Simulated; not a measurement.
# NaCl (Pm-3m): from the cell to its phonons

The cell of NaCl (Pm-3m) is at rest. What are its phonons? After the zone centre comes a 4×4×4 q mesh on a 8×8×8 k mesh.

Calculated with an electronic-structure code; DFT PBEsol, scalar-relativistic, plane waves, PAW; PAW set soft_1.

### 1. The starting structure

It takes space group Pm-3m (No. 221, cubic). The conventional cell has a = 3.447 Å, b = 3.447 Å, c = 3.447 Å, α = 90.00°, β = 90.00°, γ = 90.00°. Nearest to Na lie 8 Cl at 2.99 Å. Nearest to Cl lie 8 Na at 2.99 Å. Farther neighbours and most contacts between anions are not listed.

### 2. Linear response at the zone centre

The cell comes from relaxations at this level that are not shown. The zone centre comes first: it holds the modes that light can see, as far as symmetry allows. The response to a homogeneous field gives the Born charges and the dielectric tensor.

File input.yaml:

```yaml
crystal:
  lattice:
    - [3.4472981023, 0.0, 0.0]
    - [0.0, 3.4472981023, 0.0]
    - [0.0, 0.0, 3.4472981023]
  atoms:
    - { symbol: Na, position: [0.0, 0.0, 0.0] }
    - { symbol: Cl, position: [0.5, 0.5, 0.5] }
kpoints:
  mp_grid: { grid: [8, 8, 8] }
hamiltonian:
  xc: pbesol
  pseudopotentials: { kind: paw, paw: { folder: soft_1 }, xc_functional: pbe }
scf:
  occupations: { method: fixed }
output:
  eigenvalues: true
phonons:
  method: dfpt
  dielectric: true
  rigid_motions: translations
```

Started as:

```
> dft run input.yaml --threads 4 --pin off --max-ram 10240MiB --backend cpu --events-out ev --progress --plain --runs-dir out
```

Numbers of over 12 decimals in the logs are rounded to 6 here.

The program printed:

```text
Engine: dft, aarch64-unknown-linux-gnu
Pseudopotentials: kind: paw
Pseudopotential: Na, paw, valence charge 9, recommended cutoff 420 eV (normal), soft_1/Na.paw
Pseudopotential: Cl, paw, valence charge 7, recommended cutoff 420 eV (normal), soft_1/Cl.paw
Functional definition: PBEsol
  exchange = pbesol_x
  correlation = pbesol_c
Crystal: 2 atoms, lattice volume = 40.967 Å³
Basis set: ecut = 420 eV, 799 PW (Γ), exchange–correlation on 48×48×48 points (8 copies of the dense FFT grid, shifted against one another)
Bands: 12, of which v1, the nominal top of the filled ones, is band 8 counted from 1 (7 counted from 0)
Symmetry: 48 space group operations
k-points: 75 of 512 (irreducible under 8 space group operations, time reversal used)
Non-local potential: Na, projectors of the file, l = 0: 3, l = 1: 2, l = 2: 1
Non-local potential: Cl, projectors of the file, l = 0: 2, l = 1: 2, l = 2: 1
PAW form: soft (Blöchl's): semilocal exchange-correlation on the pseudo side does not see the compensation charge
PAW frozen core: Na, regenerated for the run's functional, and the local potential with it (the file was generated under x = pbe(κ = 0.804, μ = 0.219515), c = pbe(β = 0.066725))
PAW frozen core: Cl, regenerated for the run's functional, and the local potential with it (the file was generated under x = pbe(κ = 0.804, μ = 0.219515), c = pbe(β = 0.066725))
PAW one-centre angular grid: Na, 110 points (default); XC on 64 Gauss nodes
PAW one-centre angular grid: Cl, 110 points (default); XC on 64 Gauss nodes
Initial density: superposition of atomic densities (chi_scale 0.1, normalization cell, long waves kept (reshape's long-wave potential 0.00 eV rms))
Initial wavefunctions: pseudopotential atomic-orbital guess
Functional: x = pbesol(κ = 0.804, μ = 0.123457), c = pbesol(β = 0.046)
SCF iter   1: F=—  HF=-2540.995510 eV  |F-HF|=—  |Δ(HF+E_count)|=         —  Δρ=7.63e-2  dr2=2.03e0  ethr=3.10e-3  ⟨swp⟩=4.3  Hψ=5185  notcnv=0  defer=124
preconditioner: auto → none  [insulator: Δε(μ)=2.557 eV  Ē_g=12.551 eV  n_scr=6 (ndim 8)  ℏωp=16.4 eV  f_vac=0.000  ε∞_Penn≈2.7]
SCF iter   2: F=—  HF=-2540.038611 eV  |F-HF|=—  |Δ(HF+E_count)|=   9.57e-1  Δρ=1.57e-2  dr2=1.06e-1  ethr=3.10e-3  ⟨swp⟩=3.0  Hψ=2587  notcnv=0  defer=103
SCF iter   3: F=—  HF=-2540.016577 eV  |F-HF|=—  |Δ(HF+E_count)|=   2.20e-2  Δρ=6.02e-3  dr2=1.24e-2  ethr=6.64e-4  ⟨swp⟩=2.6  Hψ=1447  notcnv=0  defer=137
SCF iter   4: F=—  HF=-2540.017892 eV  |F-HF|=—  |Δ(HF+E_count)|=   1.32e-3  Δρ=1.28e-3  dr2=8.76e-4  ethr=7.72e-5  ⟨swp⟩=2.6  Hψ=1711  notcnv=0  defer=139
SCF iter   5: F=—  HF=-2540.018170 eV  |F-HF|=—  |Δ(HF+E_count)|=   2.78e-4  Δρ=2.07e-4  dr2=1.67e-5  ethr=5.47e-6  ⟨swp⟩=2.0  Hψ=1362  notcnv=0  defer=139
SCF iter   6: F=—  HF=-2540.018188 eV  |F-HF|=—  |Δ(HF+E_count)|=   1.83e-5  Δρ=2.29e-5  dr2=1.57e-7  ethr=1.04e-7  ⟨swp⟩=2.0  Hψ=1586  notcnv=0  defer=132
SCF iter   7: F=—  HF=-2540.018189 eV  |F-HF|=—  |Δ(HF+E_count)|=   7.97e-7  Δρ=2.32e-6  dr2=5.63e-10  ethr=9.79e-10  ⟨swp⟩=2.1  Hψ=1440  notcnv=0  defer=6
SCF iter   8: F=-2540.018189 eV  HF=-2540.018189 eV  |F-HF|=2.27e-12  |Δ(HF+E_count)|=   2.19e-9  Δρ=1.96e-7  dr2=7.56e-12  ethr=1.00e-12  ⟨swp⟩=9.3  Hψ=6243  notcnv=0
SCF 1 converged in 8 iterations: F = -2540.018189 eV  dr2 = 7.56e-12
  greatest PAW one-centre occupation: 0.999 electrons in one spin orbital (limit 2), on the Na atom at site 0 (counted from 0), in its partial waves of l = 0
DFPT response loops at Γ: preconditioner auto → none (the input reference at scf.mixing.eps_inf says where Resta's filter doesn't serve); β = 0.50; Broyden in place of MSR1
── the response to a field inside a basis, on 8×8×8 k-points: an SCF that follows is theirs, and a resumed run solves both again ──
Bands: 9, of which v1, the nominal top of the filled ones, is band 8 counted from 1 (7 counted from 0)
k-points: 20 of 512
Initial density: handed on by an earlier stage of this run
Initial wavefunctions: pseudopotential atomic-orbital guess (no wavefunctions were taken with the density)
Eigensolver: Dense (20 Hₖ)
SCF iter   1: F=—  HF=-2540.016849 eV  |F-HF|=—  |Δ(HF+E_count)|=         —  Δρ=7.13e-5  dr2=2.99e-7  ethr=1.00e-1
preconditioner: auto → none  [insulator: Δε(μ)=4.506 eV  Ē_g=10.901 eV  n_scr=6 (ndim 8)  ℏωp=16.4 eV  f_vac=0.005  ε∞_Penn≈3.3]
SCF iter   2: F=-2540.016850 eV  HF=-2540.016850 eV  |F-HF|=2.58e-7  |Δ(HF+E_count)|=   7.21e-7  Δρ=3.48e-5  dr2=7.08e-8  ethr=1.87e-9
SCF 1 converged in 2 iterations: F = -2540.016850 eV  dr2 = 7.08e-8
DFPT response loops at Γ: mixed as the last ones told, above
SCF converged after 8 iterations
Free energy (F): -2540.018189 eV
Harris-Foulkes:  -2540.018189 eV  (|F-HF|=2.27e-12)
Internal energy: -2540.018189 eV  (E = F + TS)
E sigma→0 (E₀):  -2540.018189 eV
Fermi energy:    2.651645 eV
--- Per-component energies (eV) ---
  E_band       = -223.333611
  E_kinetic    = 266.692591
  E_local      = -1598.761913  (includes V_loc(G=0)·N_el)
  E_nonlocal   = 310.285485
  E_hartree    = 531.720020
  E_xc         = -143.579854
  E_vxc        = -164.169758  (∫ρ·V_xc dr)
  E_paw        = -925.117843  (= ΣΔE_a)
  E_vpaw       = -100.820117  (= ΣTr[D̂ρ^β])
  E_aug_tail   = 0.000077  (compensation charges beyond the density's cutoff)
  E_ewald      = -981.389877
  E_core_change = 0.133126  (= ΣΔE_core)
  E_smearing   = -0.000000  (= −TS)
  E_closure    = -0.000000  (closes the sum)
  Σ components = -2540.018189   (vs F -2540.018189, Δ=0.00e0)
--- Band table (eV; the first three rows and the last of 75) ---
  k-point 0: bands = [... 4 lower, -10.8880, 2.1111, 2.1111, 2.1111, 6.6478, 10.9384, 10.9384, 18.2944]
  k-point 1: bands = [... 4 lower, -10.8318, 1.5692, 2.1467, 2.1467, 7.1162, 11.1125, 11.3269, 16.9528]
  k-point 2: bands = [... 4 lower, -10.6906, 0.5529, 2.2352, 2.2352, 8.0303, 11.6185, 11.9843, 15.6086]
  k-point 74: bands = [... 4 lower, -9.8604, 0.6223, 0.6223, 0.6223, 9.5761, 9.5761, 9.5761, 14.7057]
--- Phonons (Γ-DFPT): 2 representative perturbations + reference, on 75 of 512 k-points (Σ response iterations 6) ---
  k mesh reduced under 8 symmetry operations, with k and −k counted as one. Each operation leaves every solved perturbation unchanged. A smaller set is not considered because the run solves the response to a homogeneous field
  ASR residual: 2.676e-4 → 0.000e0 eV/Å²; symmetrization residual: 1.854e-6 eV/Å²
  ASR residual per site (eV/Å²): 1.04e-4 2.68e-4
  Γ frequencies (cm⁻¹): 0.00 0.00 0.00 97.78 97.78 97.78
  ε∞ (high-frequency dielectric tensor):
        2.787451     0.000000     0.000000
        0.000000     2.787451     0.000000
        0.000000     0.000000     2.787451
  ε⁰ (static dielectric tensor: ions relaxed, cell fixed):
       15.286616    -0.000000     0.000000
       -0.000000    15.286616     0.000000
        0.000000     0.000000    15.286616
  ε⁰ − ε∞ (ionic part):
       12.499164    -0.000000     0.000000
       -0.000000    12.499164     0.000000
        0.000000     0.000000    12.499164
  softest optical mode at Γ: 97.78 cm⁻¹; the repairs (sum rule, projections) moved no ω² at Γ by more than (1.48 cm⁻¹)²
  Born effective charges Z* (e; rows j = field, columns β = displacement):
    site 0:
         1.17790   -0.00000    0.00000
         0.00000    1.17790    0.00000
         0.00000    0.00000    1.17790
    site 1:
        -1.17790    0.00000    0.00000
        -0.00000   -1.17790    0.00000
         0.00000    0.00000   -1.17790
  Z* charge neutrality: 7.142e-4 e pre-enforcement
  solved inside a basis spanned on kpoints, on 8×8×8 k-points, its susceptibility summed on 12×12×12: ε∞ is read to err by 5.6e-3, Z* by 9.9e-3 e (field_mesh: kpoints solves on kpoints); Z* is corrected for what the basis lacks
  optical modes at Γ without the LO–TO term, one row a degenerate level:
      ω (cm⁻¹)  modes    IR ((D/Å)²/amu)
         97.78      3             6.8859
  optical modes at Γ + LO–TO along q̂ = [1.0000, 0.0000, 0.0000]:
      ω (cm⁻¹)  modes    IR ((D/Å)²/amu)
         97.78      2             4.5906
        228.98      1             2.2953
  optical modes at Γ + LO–TO along q̂ = [0.0000, 1.0000, 0.0000]:
      ω (cm⁻¹)  modes    IR ((D/Å)²/amu)
         97.78      2             4.5906
        228.98      1             2.2953
  optical modes at Γ + LO–TO along q̂ = [0.0000, 0.0000, 1.0000]:
      ω (cm⁻¹)  modes    IR ((D/Å)²/amu)
         97.78      2             4.5906
        228.98      1             2.2953
```

The job ended after 5.6 s (4 threads of Arm Neoverse V2, shared host; peak memory 0.52 GiB; 20 s of CPU time).

The column dr2 measures how far the density is from self-consistency, as an energy; F and HF (Harris–Foulkes) agree once it is small.

This step gave:

* gap on the k-mesh: 3.996 eV
* volume per atom: 20.48 Å³
* sum-rule residual before enforcement: 2.68e-4 eV/Å²
* miss of the charge sum rule: 7.14e-4 e
* estimated error of the dielectric tensor: 0.005602
* estimated error of the Born charges: 0.009908 e
* point group: m-3m
* highest optical mode at the zone centre (no LO-TO term): 97.78 cm⁻¹
* lowest optical zone-centre mode: 97.78 cm⁻¹
* mean high-frequency dielectric constant: 2.788
* largest Born charge (third of the trace): 1.178 e
* mean static dielectric constant: 15.29
* top of the zone-centre spectrum with the field: 229.0 cm⁻¹

Without the LO-TO term. Patterns of degenerate modes are one choice out of their space. The modes at Γ (shares of kinetic energy by element, %):

```tsv
mode	frequency (cm⁻¹)	symmetry	Na %	Cl %
1	0.0	acoustic	39	61
2	0.0	acoustic	39	61
3	0.0	acoustic	39	61
4	97.8	T1u	61	39
5	97.8	T1u	61	39
6	97.8	T1u	61	39
```

Displacements in mode 5 (97.8 cm⁻¹), the largest set to 1:
```
Na1  0.00  1.00  0.00
Cl2  0.00 -0.65  0.00
```

Optical modes at the zone centre, without and with the macroscopic field of the longitudinal modes; each column is sorted by frequency, so a row need not hold one and the same mode. Modes with and without the field, by row:

```tsv
rank among optical modes	no field (cm⁻¹)	q along (1, 0, 0) (cm⁻¹)
1	97.8	97.8
2	97.8	97.8
3	97.8	229
```

Born charge (rows field, columns displacement) (e), principal values of the symmetric part by kind of site:

```tsv
atom	atoms with these values	low	middle	high	mean
Na1	1	1.18	1.18	1.18	1.18
Cl2	1	-1.18	-1.18	-1.18	-1.18
```

In full for Na1:

```
1.18 0.00 0.00
0.00 1.18 0.00
0.00 0.00 1.18
```

High-frequency dielectric tensor:

```
2.79 0.00 0.00
0.00 2.79 0.00
0.00 0.00 2.79
```

Static dielectric tensor (ions relaxed, fixed cell):

```
15.29  0.00  0.00
 0.00 15.29  0.00
 0.00  0.00 15.29
```

Transverse modes. Infrared lines, with heights relative to the strongest:

```tsv
position (cm⁻¹)	label	relative intensity
98	T1u	100
```

Before it was imposed, the acoustic sum rule was missed by 2.7e-4 eV/Å² and the charge sum rule by 7.1e-4 e. Small misses are needed for a sound result but don't prove that mesh and cutoff are converged. The lowest optical mode is real, 97.8 cm⁻¹.

[end of part 1 of 2]

[Logs are printed without paths, hosts, clocks, repeated set-up lines and the standing remarks that a program may print on its own settings, such as how far it seeks lower states.]

[Hosts, paths, dates, database ids (printed as entryN), source tags and the programs' standing remarks are cut or masked in the printed files.]
